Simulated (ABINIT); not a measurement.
## Beyond one shot: AgCl (Pm-3m)

Aim: iterate the self-energy on AgCl (Pm-3m) and follow the gap from cycle to cycle.

Calculated with ABINIT 10.8.3; LDA and many-body steps on it, plane waves.

**1. The starting structure**

The structure is cubic, space group Pm-3m (No. 221). The conventional cell has a = 3.434 Å, b = 3.434 Å, c = 3.434 Å, α = 90.00°, β = 90.00°, γ = 90.00°. Nearest to Ag lie 8 Cl at 2.97 Å. Nearest to Cl lie 8 Ag at 2.97 Å. Farther neighbours and most contacts between anions are not listed.

As a file:

```cif
data_structure
_symmetry_space_group_name_H-M 'Pm-3m'
_symmetry_Int_Tables_number 221
_cell_length_a 3.4340
_cell_length_b 3.4340
_cell_length_c 3.4340
_cell_angle_alpha 90.000
_cell_angle_beta 90.000
_cell_angle_gamma 90.000
_cell_volume 40.49
loop_
_atom_site_label
_atom_site_type_symbol
_atom_site_symmetry_multiplicity
_atom_site_Wyckoff_symbol
_atom_site_fract_x
_atom_site_fract_y
_atom_site_fract_z
_atom_site_occupancy
Ag1 Ag 1 a 0.00000 0.00000 0.00000 1
Cl1 Cl 1 b 0.50000 0.50000 0.50000 1
```

The cell and positions are those that the Materials Project relaxed with its own functionals (PBE, PBE+U or r2SCAN), kept fixed. This is not the form that AgCl usually takes at ambient conditions.

**2. Empty states on the mesh, 4×4×4 mesh, 47 bands**

This step: ABINIT 10.8.3; DFT, LDA, plane waves, norm-conserving pseudopotentials.

The sums over transitions need many empty states on a uniform mesh; this step solves for them.

Contents of run.abi:

```
acell 3*1.0 Angstrom
rprim 
  3.433973000000 0.000000000000 0.000000000000
  0.000000000000 3.433973000000 0.000000000000
  0.000000000000 0.000000000000 3.433973000000
ntypat 2
znucl 47 17
natom 2
typat 1 2
xred 
  0.000000000000 0.000000000000 0.000000000000
  0.500000000000 0.500000000000 0.500000000000
pp_dirpath "pseudos"
pseudos "Ag.upf, Cl.upf"
ecut 39
ngkpt 4 4 4
nshiftk 1
shiftk 0 0 0
kptopt 1
chksymbreak 0
iscf -2
irdden 1
istwfk *1
nband 47
nbdbuf 4
tolwfr 1e-09
nstep 60
prtvol 0
indata_prefix "in"
outdata_prefix "out"
tmpdata_prefix "tmp"
```

The run is started by

```sh
OMP_NUM_THREADS=1 mpirun -n 4 abinit run.abi > log
```

Numbers of over 12 decimals in the logs are rounded to 6 here.

Output:

```text
.Version 10.8.3 of ABINIT. v10.8.2 released Aug 2026.

 Symmetries : space group Pm -3 m (#221); Bravais cP (primitive cubic)
[... echo of the input left out ...]
== DATASET  1 ==================================================================
-   mpi_nproc: 4, omp_nthreads: 1 (-1 if OMP is not activated)

--- !DatasetInfo
iteration_state: {dtset: 1, }
dimensions: {natom: 2, nkpt: 10, mband: 47, nsppol: 1, nspinor: 1, nspden: 1, mpw: 3197, }
cutoff_energies: {ecut:  39.0, pawecutdg:  -1.0, }
[...]
0.90339    0.94177    0.94177    0.97806    1.22494    1.26113    1.26113    1.26113
   1.35262    1.35262    1.35262    1.35289    1.35289    1.55901    1.67940    1.67940
   1.67940    1.77228    1.77228    1.77228    1.90930    1.90934    1.91022
 prteigrs : prtvol=0 or 1, do not print more k-points.

== END DATASET(S) ==============================================================
================================================================================

 -outvars: echo values of variables after computation  --------
            nband          47
             nkpt          10
          spgroup         221
 [... the other variables as echoed above ...]

 Calculation completed.
```

It took 8.4 s on 4 MPI ranks of Arm Neoverse V2, shared host; peak memory 0.31 GiB; 33 s of CPU time.

Numbers from this step:

* gap: 0.2732 eV
* k of the valence top: 0.5, 0, 0
* k of the conduction bottom: 0, 0, 0
* least direct gap: 1.787 eV
* k points computed: 10
* lowest point of the top converged band, above the valence top: 40.39 eV

On this mesh the gap is 0.273 eV.

The density comes from a self-consistent run that is not shown.

**3. Screening, 4×4×4 mesh, 43 bands, screening to 108.8 eV**

The RPA dielectric matrix is built and inverted for each q.

This step: RPA screening on LDA, plane waves, norm-conserving pseudopotentials.

run.abi: that of step 2 with these lines changed.

```diff
@@ -20,10 +20,11 @@
 chksymbreak 0
-iscf -2
-irdden 1
 istwfk *1
-nband 47
-nbdbuf 4
-tolwfr 1e-09
-nstep 60
-prtvol 0
+occopt 1
+irdwfk 1
+optdriver 3
+nband 43
+ecuteps 4
+inclvkb 2
+awtr 1
+symchi 1
 indata_prefix "in"
```

Output:

```text
.Version 10.8.3 of ABINIT. v10.8.2 released Aug 2026.

 Symmetries : space group Pm -3 m (#221); Bravais cP (primitive cubic)
[... echo of the input left out ...]
== DATASET  1 ==================================================================
-   mpi_nproc: 4, omp_nthreads: 1 (-1 if OMP is not activated)

--- !DatasetInfo
iteration_state: {dtset: 1, }
dimensions: {natom: 2, nkpt: 10, mband: 43, nsppol: 1, nspinor: 1, nspden: 1, mpw: 3197, }
cutoff_energies: {ecut:  39.0, pawecutdg:  -1.0, }
electrons: {nelect:   2.60000000E+01, charge:   0.00000000E+00, occopt:   1.00000000E+00, tsmear:   1.00000000E-02, }

 SCREENING: Calculation of the susceptibility and dielectric matrices

 Based on a program developped by R.W. Godby, V. Olevano, G. Onida, and L. Reining.
 Incorporated in ABINIT by V. Olevano, G.-M. Rignanese, and M. Torrent.
.Using double precision arithmetic ; gwpc =  8

[... cell and pseudopotentials left out ...]
--------------------------------------------------------------------------------

 ==== K-mesh for the wavefunctions ====
 Number of points in the irreducible wedge :    10
[... list of points left out ...]
 Together with 48 symmetry operations and time-reversal symmetry
 yields    64 points in the full Brillouin Zone.

 ==== Q-mesh for the screening function ====
 Number of points in the irreducible wedge :    10
[... list of points left out ...]
 Together with 48 symmetry operations and time-reversal symmetry
 yields    64 points in the full Brillouin Zone.

 setmesh: FFT mesh size selected  =    24x   24x   24
          total number of points  =        13824

 vcoul_init : cutoff-mode = AUXILIARY_FUNCTION
 q-points for optical limit:   1
     1)      0.000010    0.000020    0.000030

- screening: taking advantage of time-reversal symmetry
- Maximum band index for partially occupied states nbvw = 13
- Remaining bands to be divided among processors   nbcw = 30
- Number of bands treated by each node ~7

 Number of electrons calculated from density =   26.0000; Expected =   26.0000
 average of density, n =  0.095145
 r_s =    1.3589
 omega_plasma =   29.7542 [eV]

 calculating chi0 at frequencies [eV] :
  1    0.000000E+00    0.000000E+00
  2    0.000000E+00    2.975423E+01

--------------------------------------------------------------------------------
  q-point number  1        q = ( 0.000000, 0.000000, 0.000000) [r.l.u.]
--------------------------------------------------------------------------------
[... chi0 elements left out ...]
 For q-point:  0.000010 0.000020 0.000030
  dielectric constant =   8.3429
  dielectric constant without local fields =   8.7578

  Average fulfillment of the sum rule on Im[epsilon] for q-point    1 :     34.53  [%]
[... wings left out ...]
  q-point number  2        q = ( 0.250000, 0.000000, 0.000000) [r.l.u.]
--------------------------------------------------------------------------------
[... chi0 elements left out ...]
  Average fulfillment of the sum rule on Im[epsilon] for q-point    2 :     52.28  [%]

 [... 8 further q-points ...]
```

It took 8.1 s on 4 MPI ranks; peak memory 0.57 GiB.

Numbers from this step:

| Quantity | Value |
| --- | --- |
| ε∞ with local fields, on this mesh, along the program's q direction | 8.343 |
| the same without local fields | 8.758 |
| plasma frequency | 29.75 eV |
| plane waves in the screening matrix | 93 |

Local fields lower ε∞ by 5 %. On a Γ-centred mesh this coarse the value itself is usually too large, while a short band sum pulls it down.

**4. G0W0**

The self-energy is evaluated for the states that the input lists, and the levels follow from it, in one-shot runs by the linearised quasiparticle equation.

This step: G0W0 on LDA, plane waves, norm-conserving pseudopotentials.

run.abi: that of step 3 with these lines changed.

```diff
@@ -23,8 +23,17 @@
 irdwfk 1
-optdriver 3
+optdriver 4
 nband 43
+gwcalctyp 0
+ecutsigx 39
+symsigma 1
+nkptgw 2
+kptgw 
+  0.5000000000 0.0000000000 0.0000000000
+  0.0000000000 0.0000000000 0.0000000000
+bdgw 
+  12 15
+  11 16
 ecuteps 4
-inclvkb 2
-awtr 1
-symchi 1
+irdscr 1
+ppmodel 1
 indata_prefix "in"
```

Output:

```text
.Version 10.8.3 of ABINIT. v10.8.2 released Aug 2026.

 Symmetries : space group Pm -3 m (#221); Bravais cP (primitive cubic)
[... echo of the input left out ...]
== DATASET  1 ==================================================================
-   mpi_nproc: 4, omp_nthreads: 1 (-1 if OMP is not activated)

--- !DatasetInfo
iteration_state: {dtset: 1, }
dimensions: {natom: 2, nkpt: 10, mband: 43, nsppol: 1, nspinor: 1, nspden: 1, mpw: 3197, }
cutoff_energies: {ecut:  39.0, pawecutdg:  -1.0, }
electrons: {nelect:   2.60000000E+01, charge:   0.00000000E+00, occopt:   1.00000000E+00, tsmear:   1.00000000E-02, }

 SIGMA: Calculation of the GW corrections

 Based on a program developped by R.W. Godby, V. Olevano, G. Onida, and L. Reining.
 Incorporated in ABINIT by V. Olevano, G.-M. Rignanese, and M. Torrent.
.Using double precision arithmetic ; gwpc =  8

[... cell and pseudopotentials left out ...]
--------------------------------------------------------------------------------

 ==== K-mesh for the wavefunctions ====
 Number of points in the irreducible wedge :    10
[... list of points left out ...]
 Together with 48 symmetry operations and time-reversal symmetry
 yields    64 points in the full Brillouin Zone.

 ==== Q-mesh for screening function ====
 Number of points in the irreducible wedge :    10
[... list of points left out ...]
 Together with 48 symmetry operations and time-reversal symmetry
 yields    64 points in the full Brillouin Zone.

 vcoul_init : cutoff-mode = AUXILIARY_FUNCTION
 q-points for optical limit:   1
     1)      0.000010    0.000020    0.000030
 setmesh: FFT mesh size selected  =    40x   40x   40
          total number of points  =        64000

 Number of electrons calculated from density =   26.0000; Expected =   26.0000
 average of density, n =  0.095145
 r_s =    1.3589
 omega_plasma =   29.7542 [eV]

 === KS Band Gaps ===
  >>>> For spin  1
   Minimum direct gap =   1.7872 [eV], located at k-point      :   0.0000  0.0000  0.0000
   Fundamental gap    =   0.2732 [eV], Top of valence bands at :   0.5000  0.0000  0.0000
                                       Bottom of conduction at :   0.0000  0.0000  0.0000
 SIGMA fundamental parameters:
 PLASMON POLE MODEL  1
 number of plane-waves for SigmaX                 3191
 number of plane-waves for SigmaC and W             93
 number of plane-waves for wavefunctions          3191
 number of bands                                    43
 number of independent spin polarizations            1
 number of spinorial components                      1
 number of k-points in IBZ                          10
 number of q-points in IBZ                          10
 number of symmetry operations                      48
 number of k-points in BZ                           64
 number of q-points in BZ                           64
 number of frequencies for dSigma/dE                 9
 frequency step for dSigma/dE [eV]                0.25
 number of omega for Sigma on real axis              0
 max omega for Sigma on real axis  [eV]           0.00
 zcut for avoiding poles [eV]                     0.10

 EPSILON^-1 parameters (SCR file):
 dimension of the eps^-1 matrix on file             93
 dimension of the eps^-1 matrix used                93
 number of plane-waves for wavefunctions          3191
 number of bands                                    43
 number of q-points in IBZ                          10
 number of frequencies                               2
 number of real frequencies                          1
 number of imag frequencies                          1

 matrix elements of self-energy operator (all in [eV])

 Perturbative Calculation

--- !SelfEnergy_ee
iteration_state: {dtset: 1, }
kpoint     : [   0.500,    0.000,    0.000, ]
spin       : 1
KS_gap     :    4.617
QP_gap     :    6.004
Delta_QP_KS:    1.387
data: !SigmaeeData |
     Band     E0 <VxcDFT>   SigX SigC(E0)      Z dSigC/dE  Sig(E)    E-E0       E
       12   4.514 -18.976 -23.695   4.086   0.785  -0.273 -19.473  -0.497   4.017
       13   4.514 -18.976 -23.695   4.086   0.785  -0.273 -19.473  -0.497   4.017
       14   9.131 -10.713  -5.763  -3.868   0.823  -0.215  -9.823   0.890  10.021
       15   9.796 -14.024  -8.174  -4.301   0.798  -0.254 -12.788   1.235  11.031

--- !SelfEnergy_ee
iteration_state: {dtset: 1, }
kpoint     : [   0.000,    0.000,    0.000, ]
spin       : 1
KS_gap     :    1.787
QP_gap     :    3.309
Delta_QP_KS:    1.521
data: !SigmaeeData |
     Band     E0 <VxcDFT>   SigX SigC(E0)      Z dSigC/dE  Sig(E)    E-E0       E
       11   3.000 -14.227 -18.416   3.486   0.778  -0.285 -14.774  -0.547   2.453
       12   3.000 -14.227 -18.416   3.486   0.778  -0.285 -14.774  -0.547   2.453
       13   3.000 -14.227 -18.416   3.486   0.778  -0.285 -14.774  -0.547   2.453
       14   4.787 -11.879  -7.280  -3.410   0.819  -0.221 -10.905   0.974   5.762
       15  13.687 -12.371  -7.117  -3.965   0.817  -0.224 -11.318   1.053  14.740
       16  13.687 -12.371  -7.117  -3.965   0.817  -0.224 -11.318   1.053  14.740

== END DATASET(S) ==============================================================
================================================================================

 -outvars: echo values of variables after computation  --------
           etotal      0.0000000000E+00
            nband          43
             nkpt          10
          spgroup         221
 [... the other variables as echoed above ...]

 Calculation completed.
```

Elapsed: 3.2 s, on 4 MPI ranks; peak memory 0.5 GiB.

This step gave:

```yaml
g0w0_gap_on_the_points_computed: 1.745 eV
starting_gap_on_the_mesh: 0.2732 eV
k_of_the_valence_top: 0.5, 0, 0
k_of_the_conduction_bottom: 0, 0, 0
z_at_the_valence_top: 0.785
z_at_the_conduction_bottom: 0.819
least_direct_g0w0_gap_on_the_computed_points: 3.309 eV
```

The gap on the mesh goes from 0.27 eV to 1.74 eV, a correction of +1.47 eV.

**5. QSGW, cycle 1**

This step: QSGW on LDA, plane waves, norm-conserving pseudopotentials.

run.abi: that of step 4 with these lines changed.

```diff
@@ -25,12 +25,28 @@
 nband 43
-gwcalctyp 0
+gwcalctyp 28
 ecutsigx 39
-symsigma 1
-nkptgw 2
+symsigma 0
+nkptgw 10
 kptgw 
+  0.0000000000 0.0000000000 0.0000000000
+  0.2500000000 0.0000000000 0.0000000000
   0.5000000000 0.0000000000 0.0000000000
-  0.0000000000 0.0000000000 0.0000000000
+  0.2500000000 0.2500000000 0.0000000000
+  0.5000000000 0.2500000000 0.0000000000
+  0.5000000000 0.5000000000 0.0000000000
+  0.2500000000 0.2500000000 0.2500000000
+  0.5000000000 0.2500000000 0.2500000000
+  0.5000000000 0.5000000000 0.2500000000
+  0.5000000000 0.5000000000 0.5000000000
 bdgw 
-  12 15
-  11 16
+  6 32
+  6 32
+  6 32
+  6 32
+  6 32
+  6 32
+  6 32
+  6 32
+  6 32
+  6 32
 ecuteps 4
@@ -38,2 +54,3 @@
 ppmodel 1
+rhoqpmix 0.3
 indata_prefix "in"
```

Output:

```text
.Version 10.8.3 of ABINIT. v10.8.2 released Aug 2026.

 Symmetries : space group Pm -3 m (#221); Bravais cP (primitive cubic)
[... echo of the input left out ...]
== DATASET  1 ==================================================================
-   mpi_nproc: 4, omp_nthreads: 1 (-1 if OMP is not activated)

--- !DatasetInfo
iteration_state: {dtset: 1, }
dimensions: {natom: 2, nkpt: 10, mband: 43, nsppol: 1, nspinor: 1, nspden: 1, mpw: 3197, }
cutoff_energies: {ecut:  39.0, pawecutdg:  -1.0, }
electrons: {nelect:   2.60000000E+01, charge:   0.00000000E+00, occopt:   1.00000000E+00, tsmear:   1.00000000E-02, }

 SIGMA: Calculation of the GW corrections

 Based on a program developped by R.W. Godby, V. Olevano, G. Onida, and L. Reining.
 Incorporated in ABINIT by V. Olevano, G.-M. Rignanese, and M. Torrent.
.Using double precision arithmetic ; gwpc =  8

[... cell and pseudopotentials left out ...]
--------------------------------------------------------------------------------

 ==== K-mesh for the wavefunctions ====
 Number of points in the irreducible wedge :    10
[... list of points left out ...]
 Together with 48 symmetry operations and time-reversal symmetry
 yields    64 points in the full Brillouin Zone.

 ==== Q-mesh for screening function ====
 Number of points in the irreducible wedge :    10
[... list of points left out ...]
 Together with 48 symmetry operations and time-reversal symmetry
 yields    64 points in the full Brillouin Zone.

 vcoul_init : cutoff-mode = AUXILIARY_FUNCTION
 q-points for optical limit:   1
     1)      0.000010    0.000020    0.000030
 setmesh: FFT mesh size selected  =    40x   40x   40
          total number of points  =        64000

 Number of electrons calculated from density =   26.0000; Expected =   26.0000
[...]
spin       : 1
KS_gap     :    3.413
QP_gap     :    5.460
Delta_QP_KS:    2.047
data: !SigmaeeData |
     Band     E_DFT   <VxcDFT>   E(N-1)  <Hhartree>   SigX  SigC[E(N-1)]    Z     dSigC/dE  Sig[E(N)]  DeltaE  E(N)_pert E(N)_diago
[...]
--- !SelfEnergy_ee
iteration_state: {dtset: 1, }
kpoint     : [   0.500,    0.500,    0.500, ]
spin       : 1
KS_gap     :    4.695
QP_gap     :    6.448
Delta_QP_KS:    1.753
data: !SigmaeeData |
     Band     E_DFT   <VxcDFT>   E(N-1)  <Hhartree>   SigX  SigC[E(N-1)]    Z     dSigC/dE  Sig[E(N)]  DeltaE  E(N)_pert E(N)_diago
[...]
31    34.326   -11.775    34.326    46.101    -3.809    -5.801     1.000     0.000    -9.610     2.164    36.490    36.573
       32    34.326   -11.775    34.326    46.101    -3.809    -5.749     1.000     0.000    -9.558     2.217    36.543    36.578

 New Fermi energy :        1.811838E-01 Ha ,    4.930262E+00 eV

 === QP Band Gaps ===
  >>>> For spin  1
   Minimum direct gap =   3.7172 [eV], located at k-point      :   0.0000  0.0000  0.0000
   Fundamental gap    =   2.0925 [eV], Top of valence bands at :   0.5000  0.0000  0.0000
                                       Bottom of conduction at :   0.0000  0.0000  0.0000

 writing QP data on file : out_QPS

 Convergence of QP corrections
 >>>>> For spin  1 <<<<<
.  kptgw no:  1; Maximum DeltaE = (   1.046  -0.031) for band index: 24
.  kptgw no:  2; Maximum DeltaE = (   1.378   0.001) for band index: 15
.  kptgw no:  3; Maximum DeltaE = (   1.790  -0.009) for band index: 27
[...]
.  kptgw no:  9; Maximum DeltaE = (   1.188   0.008) for band index: 16
.  kptgw no: 10; Maximum DeltaE = (   1.751   0.001) for band index: 25

== END DATASET(S) ==============================================================
================================================================================

 -outvars: echo values of variables after computation  --------
           etotal      0.0000000000E+00
            nband          43
             nkpt          10
          spgroup         221
 [... the other variables as echoed above ...]

 Calculation completed.
```

Run time: 1.7 min. Hardware: 4 MPI ranks; peak memory 1.8 GiB; 6.8 min of CPU time.

This step gave:

```yaml
quasiparticle_gap_on_the_mesh: 2.093 eV
gap_of_the_density_functional_on_the_mesh: 0.2732 eV
k_of_the_valence_top: 0.5, 0, 0
k_of_the_conduction_bottom: 0, 0, 0
z_at_the_valence_top: 1
z_at_the_conduction_bottom: 1
least_direct_quasiparticle_gap_on_the_computed_points: 3.718 eV
```

Against G0W0 in ABINIT (4×4×4 mesh, 43 bands, screening to 108.8 eV, Godby-Needs plasmon pole), the gap moves by +0.348 eV.

[end of part 1 of 3]

[Paths, hosts, dates, memory and timing lines, banners, echoed tables and standing remarks are left out of the program output.]

[Logs are printed without paths, hosts, clocks, repeated set-up lines and the standing remarks that a program may print on its own settings, such as how far it seeks lower states.]

[Runs of the session that timed out or met a known fault of the program may be left out.]

[Hosts, paths, dates, database ids (printed as entryN), source tags and the programs' standing remarks are cut or masked in the printed files.]

[G0W0 gaps are taken among the corrected bands and points alone; a level outside them can change the order at an edge.]

[Where the unnamed code stands beside ABINIT at settings called matched, ABINIT's density can come from a denser mesh and the files from another edition; pairs whose starting gaps differed by over 0.03 eV were left out, so agreement reads better than it is.]
